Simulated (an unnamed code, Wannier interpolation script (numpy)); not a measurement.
**MnPd: Hall response at cheaper and tighter settings**

Cheaper and tighter settings are run for MnPd. Which results move, and what do they cost?

Program: the unnamed code. Level of theory: PBE, plane waves, spinors with spin–orbit coupling; Wannier interpolation. Results are calculated unless marked as measured.

## (1) The structure

Symmetry: P4/mmm, No. 123, tetragonal system. The conventional cell has a = 2.877 Å, b = 2.877 Å, c = 3.585 Å, α = 90.00°, β = 90.00°, γ = 90.00°. Mn has 8 Pd at 2.71 Å and 4 Mn at 2.88 Å nearest. Nearest to Pd lie 8 Mn at 2.71 Å and 4 Pd at 2.88 Å. Farther neighbours are not listed.

Coordinates:

```cif
data_structure
_symmetry_space_group_name_H-M 'P 1'
_symmetry_Int_Tables_number 1
_cell_length_a 2.8770
_cell_length_b 2.8770
_cell_length_c 3.5850
_cell_angle_alpha 90.000
_cell_angle_beta 90.000
_cell_angle_gamma 90.000
_cell_volume 29.67
loop_
_atom_site_label
_atom_site_type_symbol
_atom_site_fract_x
_atom_site_fract_y
_atom_site_fract_z
_atom_site_occupancy
Mn1 Mn 0.00000 0.00000 0.00000 1
Pd2 Pd 0.50000 0.50000 0.50000 1
```

The cell is taken from the Crystallography Open Database. 

## (2) SCF on spinors, the unnamed code

Anomalous and spin Hall currents need spin–orbit coupling here, so the states are spinors from the start. The run fixes the density and the energy scale for the windows of the Wannier step. With the coupling on, the direction of the moments lowers the symmetry and decides which components may be finite. A path through the zone is solved too, as a test for the model.

Starting order: parallel moments, majority spin along (0.00, 0.00, 1.00).

input.yaml reads:

```yaml
crystal:
  lattice:
    - [2.877, 0.0, 0.0]
    - [0.0, 2.877, 0.0]
    - [0.0, 0.0, 3.585]
  atoms:
    - { symbol: Mn, position: [0.0, 0.0, 0.0], spin: 3.5, spin_axis: [0.0, 0.0, 1.0] }
    - { symbol: Pd, position: [0.5, 0.5, 0.5] }
kpoints:
  mp_grid: { grid: [6, 6, 5] }
  band_path:
    path:
      - [0.0, 0.0, 0.0]
      - [0.0, 0.5, 0.0]
      - [0.5, 0.5, 0.0]
      - [0.0, 0.0, 0.0]
      - [0.0, 0.0, 0.5]
      - [0.0, 0.5, 0.5]
    npoints: 15
scf:
  occupations: { method: fermi_dirac, width: 0.05 }
  n_extra_bands: 21
  max_iter: 120
hamiltonian:
  xc: pbe
  pseudopotentials: { kind: nc_fr }
magnetization:
  noncollinear: true
  spin_orbit: true
basis:
  ecutwfc: 910.0
output:
  write_bands: true
  eigenvalues: true
checkpoint:
  write: ck
```

The run is started by

```sh
> dft run input.yaml --threads 2 --pin off --max-ram 5120MiB --backend cpu --events-out ev --progress --plain --runs-dir out
```

Numbers of over 12 decimals in the logs are rounded to 6 here.

What it wrote:

```text
Warning: basis.ecutwfc = 910 eV is below the records' recommended 1306.14654 eV, and the density's cutoff is lower with it unless basis.ecutrho_ratio is high enough to keep the records' density cutoff: compare with a run at a higher cutoff
scf.n_extra_bands = 21 over 33 filled bands (N_el = 33.0): the run solves 54 bands
Engine: dft, aarch64-unknown-linux-gnu
Pseudopotentials: kind: nc_fr
[...]
k-point 0: bands = [... 29 lower, 15.9406, 16.5811, 16.7744, 16.9149, 18.1504, 19.0383, 20.0038, 20.0372, ... 17 higher]
  k-point 1: bands = [... 29 lower, 15.9084, 16.3604, 16.4277, 16.5036, 17.9112, 18.4618, 19.1134, 19.6321, ... 17 higher]
  k-point 2: bands = [... 29 lower, 15.6419, 15.6565, 16.0172, 16.0619, 16.3357, 16.3818, 17.5308, 19.1066, ... 17 higher]
  k-point 29: bands = [... 29 lower, 16.5346, 16.9411, 16.9559, 17.0697, 17.1673, 19.8527, 20.5826, 23.0304, ... 17 higher]
[key lines of the parts left out:]
SCF converged after 12 iterations
Magnetization: |M| = 4.2805 μB,  M = (-0.0000, +0.0000, +4.2805) μB
Free energy (F): -6649.733417 eV
Fermi energy:    17.533606 eV
```

Run time: 43 s. Hardware: 2 threads of Arm Neoverse V2, shared host; peak memory 0.56 GiB; 86 s of CPU time.

Numbers from this step:

```yaml
fermi_energy: 17.53 eV
magnetization: 4.280 μB
```

The run ends ferromagnetic, in the typed pattern.

The cutoff lies under the one recommended for these potentials, to save time; total energies need not be converged at it.

## (3) The Wannier set

Hall sums need up to millions of k-points, far too many to solve directly. Wannier functions carry the Hamiltonian from a coarse mesh to any point. States in the frozen window are kept exactly on the mesh, and the wide outer window gives the s and p orbitals states to project on.

Trial orbitals: Mn 4s, Mn 4p, Mn 3d, Pd 5s, Pd 5p and Pd 4d (36 spinor functions). The windows are counted from the Fermi energy of the run before: outer to 41.2 eV above it, frozen to 2.0 eV.

input.yaml, the sections that differ from step 2:

```yaml
kpoints:
  mp_grid: { grid: [6, 6, 5] }
checkpoint:
  read: ck
  post_process_only: true
output:
  wannier:
    kmesh: [4, 4, 3]
    projections:
      - { species: Mn, l: s, shell: 4 }
      - { species: Mn, l: p, shell: 4 }
      - { species: Mn, l: d, shell: 3 }
      - { species: Pd, l: s, shell: 5 }
      - { species: Pd, l: p, shell: 5 }
      - { species: Pd, l: d, shell: 4 }
    seedname: w
    disentanglement:
      window: [9.37, 58.74]
      frozen_window: [9.37, 19.53]
      conv_tol: 1.0e-07
      mix: 0.5
    minimise: true
    conv_tol: 1.0e-05
    max_iter: 1500
    write_tb: true
    ahc: { kmesh: [16, 16, 12], sigma_tolerance_s_per_cm: 10.0 }
# crystal, scf, hamiltonian, magnetization, basis: as in step 2
```

What it wrote:

```text
[...]
Mn: the file doesn't list 4p, so it is added from the neutral free atom
Pd: the file doesn't list 5s, so it is added from the neutral free atom
Pd: the file doesn't list 5p, so it is added from the neutral free atom
[...]
Crystal: 2 atoms, lattice volume = 29.674 Å³
Basis set: ecut = 910 eV, 1817 PW (Γ)
Bands: 54, of which v1, the nominal top of the filled ones, is band 33 counted from 1 (32 counted from 0)
[...]
WARN: <dir> 226 periodic images of 226 elements of H(R) lie 4.88e-4 to 1.95e-3 Å beyond their element's nearest image, near the 9.77e-4 Å window within which an element is shared among its images; whether they share it moves the interpolated H(k) by 5.6e-2 eV (Frobenius norm, root mean square over the Brillouin zone); at the model's own mesh points H(k) does not change
[key lines of the parts left out:]
Magnetization: |M| = 4.2805 μB,  M = (+0.0000, +0.0000, +4.2805) μB
Free energy (F): -6649.733417 eV
Fermi energy:    17.533606 eV
```

Wall time 92 s (2 threads); peak memory 0.5 GiB.

Read from the output:

| Property | Result |
| --- | --- |
| gauge-invariant spread | 23.95 Å² |
| total spread | 29.91 Å² |
| line searches of the spread | 40 |
| subspace iterations | 137 |
| mean miss of frozen states between mesh points | 0.006217 eV |

The run warns that some states missed the solver's threshold; the test on the path below shows whether that reached the model.

## (4) Sums over the zone

The Berry curvature peaks sharply where spin–orbit coupling splits states near the Fermi energy, so the sum is repeated on finer meshes, and a temperature smooths the occupation step.

A script picks the subspace from the projections, lowers the spread by a short descent, and takes spin and orbital operators from the orthonormalised projections. Pairs of states closer than 0.02 eV are damped in the spin and orbital sums (the key broadening serves the optics alone). Meshes are rounded to multiples of the Wannier mesh, and the results are averaged over the point group, which imposes its zeros and equalities. The tops of the windows are set anew from the energies on the Wannier mesh. The key l_leaves_out drops the listed p shells from the orbital operator. Vectors are given as (σ_yz, σ_zx, σ_xy). The axis is that of the majority spin, which the programs print as a positive magnetization (up less down electrons); the magnetic moment of electrons points against their spin, so papers that count along it give the other sign.

berry.in reads:

```
seed = w
model = projections
fermi_energy = 17.53361
temperature = 100
threads = 2
electrons = 17
moments = 0.000 -0.000 3.616  0.000 0.000 0.351
meshes = 16 16 12  36 36 27  56 56 42
reduce_mesh = true
outer_window = 9.37 56.67
frozen_window = 9.37 19.53
subspace_iterations = 15
spread_steps = 150
start = atomic
l_leaves_out = 2 5  # p shells of the metals
broadening = 0.05
plane = -0.5 -0.5 -0.0  1 0 0  0 1 0
plane_points = 61
node_window = 0.2
node_mesh = 14
tight_binding_limit = true
bands_file = bands.tsv
path = 0 0 0  0 0.5 0  0.5 0.5 0  0 0 0  0 0 0.5  0 0.5 0.5
check_window = 1.5
```

The run is started by

```sh
> python berry.py berry.in
```

What it wrote:

```text
Wannier interpolation of Berry-phase quantities

 bands 84, functions 36, k-points 48 (4 4 3), neighbours 6
 states in the outer window: 58 to 67; frozen: 18 to 23
 subspace: Omega_I = 24.7119 A^2 after 15 iterations; least singular value of the projections 4.83e-02; spread descent 150 steps; share on the trial orbitals 0.9889
 total spread 31.3422 A^2
   n      centre (A)                     spread (A^2)
   1   -0.0010   -0.6334   -0.0021     0.9335
   2   -0.0033    0.6788    0.0004     1.0085
   3    0.0008    0.0006   -0.6251     0.9412
   4   -0.0003    0.0000    0.6910     0.9860
   5    0.6350    0.0011   -0.0005     0.9343
   6   -0.6787   -0.0004    0.0001     1.0077
[...]
sums are averaged over 16 operations of the point group (8 with time reversal)
 Fermi level of the model for 17 electrons at 100 K: 17.4906 eV (-43 meV from the typed one)

 bands on the path within 1.5 eV of the Fermi level: miss against the run's own, r.m.s. 25.8 meV, largest 198 meV (858 levels)
 model ready after 13 s

 anomalous Hall conductivity at the Fermi level (S/cm)
   mesh            T = 0: yz          zx          xy    |  T: yz          zx          xy       seconds   points summed
   16   16   12          0.0         0.0      -205.3  |         0.0         0.0      -144.2       4.3      3072
   36   36   27          0.0         0.0      -333.3  |         0.0         0.0       233.1       5.1      3600
   56   56   42          0.0         0.0      -316.2  |         0.0         0.0      -243.5      17.5     13824
 mesh 16 16 12: spin Hall z:xy x:yz y:zx      47.5      14.1    -251.1; orbital     703.7     699.5    1044.3; Nernst   0.000   0.000  -1.302
 mesh 36 36 27: spin Hall z:xy x:yz y:zx     -94.6     147.4    -105.7; orbital     837.4     776.2    1208.5; Nernst   0.000   0.000  -8.711
 mesh 56 56 42: spin Hall z:xy x:yz y:zx      25.5     239.0     -85.7; orbital     814.3     746.7    1211.3; Nernst   0.000   0.000   0.800
 without the off-diagonal position elements, mesh 36 36 27, at T:         0.0         0.0       235.3
 largest part removed by the averaging on the shifted mesh 16 16 12 (noise of model and mesh): ahc 162, shc 343, ohc 191

 at the Fermi level, T = 100 K: states below 16.998, density of states 0.795 /eV a cell
 anomalous Nernst conductivity yz zx xy (A/(m K)):     0.000     0.000     0.800
 plasma energies xx yy zz (eV):    5.666    5.666    7.076
 spin moment of the model (muB):    0.000    0.000    4.376
 orbital moment about the atoms (muB):   0.0000   0.0000   0.0434
 spin Hall conductivity ((hbar/e) S/cm); rows current, columns field
   x         0.0        0.0        0.0
             0.0        0.0      239.0
             0.0       85.7        0.0
   y         0.0        0.0     -239.0
             0.0        0.0        0.0
           -85.7        0.0        0.0
   z         0.0       25.5        0.0
           -25.5        0.0        0.0
             0.0        0.0        0.0
 orbital (atom-centred) Hall conductivity ((hbar/e) S/cm); rows current, columns field
   x         0.0        0.0        0.0
             0.0        0.0      746.7
             0.0    -1211.3        0.0
   y         0.0        0.0     -746.7
             0.0        0.0        0.0
          1211.3        0.0        0.0
   z         0.0      814.3        0.0
          -814.3        0.0        0.0
             0.0        0.0        0.0
[...]
curvature map on 61 x 61 points: largest |Omega| x y z (A^2)        0.6        0.6        2.2

 touching points of neighbouring bands within 0.2 eV: 16 found (4 s; the search isn't exhaustive)
    k (fractional)              lower band  E-EF (eV)  Chern number
   0.5000   0.5000  -0.3478       17      -0.188       +1
   0.4490   0.3621   0.0001       16       0.093 line or unresolved
   0.4921  -0.0374   0.4370       16      -0.064       -1
  -0.0375  -0.4919   0.4370       16      -0.065       -1
   0.4999   0.0559  -0.4277       16      -0.052 line or unresolved
   0.0536   0.5000  -0.4281       16      -0.050 line or unresolved
  -0.0577   0.5000  -0.4273       16      -0.054 line or unresolved
  -0.0002   0.5000   0.4175       17      -0.062       +1
   0.5000  -0.0544  -0.4280       16      -0.050 line or unresolved
   0.5000   0.0002   0.4176       17      -0.062       +1
   0.4992  -0.0069   0.4433       18       0.056 line or unresolved
   0.0031   0.4996   0.4424       18       0.053 line or unresolved
   0.5000   0.0578   0.4273       16      -0.054 line or unresolved
   0.0558  -0.4999   0.4276       16      -0.051 line or unresolved
  -0.5000   0.0002  -0.4175       17      -0.062       -1
  -0.0003  -0.5000  -0.4175       17      -0.062       -1

 done after 50 s
```

It took 51 s on 2 threads; peak memory 0.29 GiB.

Counting electrons on the dense mesh moves the Fermi energy by -43 meV from the typed one; the mesh and smearing of the self-consistent run and the miss of the model all enter. All sums of the script use the moved value.

The model follows the run's bands within 1.5 eV of the Fermi energy to 26 meV r.m.s. and 198 meV at worst, inside the 50 and 400 meV that were set as limits.

On the meshes from coarse to fine the Hall conductivity along the spin axis at 100 K reads -144, 233 and -243 S/cm. The last step changes it by about 196 %, so the sum is not converged.

On the meshes from coarse to fine the spin Hall component z:xy at 100 K reads 48, -95 and 26 (hbar/e) S/cm. The value is small, and the last step changes it by about 120.

T = 100 K, mesh [56, 56, 42]. Anomalous Hall conductivity, xy against shift of the Fermi energy, zero at the neutral filling:

```csv
shift of the Fermi energy (eV),"anomalous Hall conductivity, xy (S/cm)"
-1.50,-860
-1.40,-1418
-1.30,-2924
-1.20,-2765
-1.10,-1872
-1.00,-1290
-0.90,-1349
-0.80,-1043
-0.65,-270
-0.55,-421
-0.45,-314
-0.35,-311
-0.25,-258
-0.15,-41.4
-0.05,-378
0.00,-244
0.05,-292
0.15,-306
0.25,-147
0.35,-394
0.45,-354
0.55,-941
0.65,-486
0.80,540
0.90,-52
1.00,-1110
1.10,-748
1.20,-74.9
1.30,-204
1.40,-157
1.50,-544
```

T = 100 K, mesh [56, 56, 42]. Table of spin Hall conductivity, z:xy by shift of the Fermi energy, zero at the neutral filling:

```
shift of the Fermi energy (eV)  spin Hall conductivity, z:xy ((hbar/e) S/cm)
                         -1.50                                           512
                         -1.40                                           711
                         -1.35                                           951
                         -1.25                                          1176
                         -1.20                                          1027
                         -1.10                                           850
                         -1.00                                           925
                         -0.95                                           800
                         -0.85                                           866
                         -0.75                                           508
                         -0.70                                           384
                         -0.60                                           266
                         -0.55                                           191
                         -0.45                                           142
                         -0.35                                          99.9
                         -0.30                                          93.4
                         -0.20                                          68.5
                         -0.10                                          37.8
                         -0.05                                          22.8
                          0.00                                          25.5
                          0.05                                          36.1
                          0.10                                          27.6
                          0.20                                         -19.1
                          0.30                                          16.2
                          0.35                                          24.1
                          0.45                                          26.4
                          0.55                                           120
                          0.60                                         -34.8
                          0.70                                          -234
                          0.75                                         -14.7
                          0.85                                           450
                          0.95                                           155
                          1.00                                           146
                          1.10                                           101
                          1.20                                            -8
                          1.25                                          -1.4
                          1.35                                         -39.5
                          1.40                                           7.5
                          1.50                                          25.5
```

## (5) The state with spin–orbit coupling, the unnamed code

The chain is run anew with the cutoff, the self-consistent mesh, the Wannier mesh and the top of the frozen window raised together, so their effects aren't told apart.

Starting order: parallel moments, majority spin along (0.00, 0.00, 1.00).

input.yaml, the sections that differ from step 3:

```yaml
kpoints:
  mp_grid: { grid: [7, 7, 6] }
  band_path:
    path:
      - [0.0, 0.0, 0.0]
      - [0.0, 0.5, 0.0]
      - [0.5, 0.5, 0.0]
      - [0.0, 0.0, 0.0]
      - [0.0, 0.0, 0.5]
      - [0.0, 0.5, 0.5]
    npoints: 15
basis:
  ecutwfc: 1040.0
output:
  write_bands: true
  eigenvalues: true
checkpoint:
  write: ck
# crystal, scf, hamiltonian, magnetization: as in step 3
```

The run is started by

```sh
> dft run input.yaml --threads 2 --pin off --max-ram 5120MiB --backend cpu --events-out ev --progress --plain --runs-dir out
```

What it wrote:

```text
[...]
Crystal: 2 atoms, lattice volume = 29.674 Å³
Basis set: ecut = 1040 eV, 2291 PW (Γ)
Bands: 54, of which v1, the nominal top of the filled ones, is band 33 counted from 1 (32 counted from 0)
Symmetry: 8 space group operations + 8 with time reversal
[...]
k-points: 40 of 294 (time reversal used)
[...]
k-point 0: bands = [... 29 lower, 15.9380, 16.5467, 16.7382, 16.8833, 18.1332, 19.0279, 19.9840, 20.0112, ... 17 higher]
  k-point 1: bands = [... 29 lower, 15.9658, 16.4463, 16.4487, 16.5963, 17.9645, 18.6808, 19.5935, 19.7502, ... 17 higher]
  k-point 2: bands = [... 29 lower, 15.7960, 15.8791, 16.0922, 16.1827, 17.0915, 17.1026, 17.6145, 19.2412, ... 17 higher]
  k-point 39: bands = [... 29 lower, 16.2574, 16.3920, 16.4672, 16.8062, 17.7015, 19.7919, 20.3980, 22.6826, ... 17 higher]
[key lines of the parts left out:]
SCF converged after 13 iterations
Magnetization: |M| = 4.3896 μB,  M = (-0.0000, -0.0000, +4.3896) μB
Free energy (F): -6650.332959 eV
Fermi energy:    17.506221 eV
```

Wall time 54 s (2 threads); peak memory 0.65 GiB; 1.8 min of CPU time.

This step gave:

- Fermi energy: 17.51 eV
- magnetization: 4.390 μB

The run ends ferromagnetic, in the typed pattern.

Against the run before, the free energy moves by -300 meV an atom.

(Continued in part 2 of 3.)

[Logs and program files are shortened in this print: banners, set-up blocks, solver, clock and traceback lines can be left out without a mark of their own.]

[Logs are printed without paths, hosts, clocks, repeated set-up lines and the standing remarks that a program may print on its own settings, such as how far it seeks lower states.]

[Hosts, paths, dates, database ids (printed as entryN), source tags and the programs' standing remarks are cut or masked in the printed files.]

[Where a cell is said to come from a database of computed structures, the database is the Materials Project.]

[Lattice constants of own cells that a recipe calls measured were typed without a cited source.]
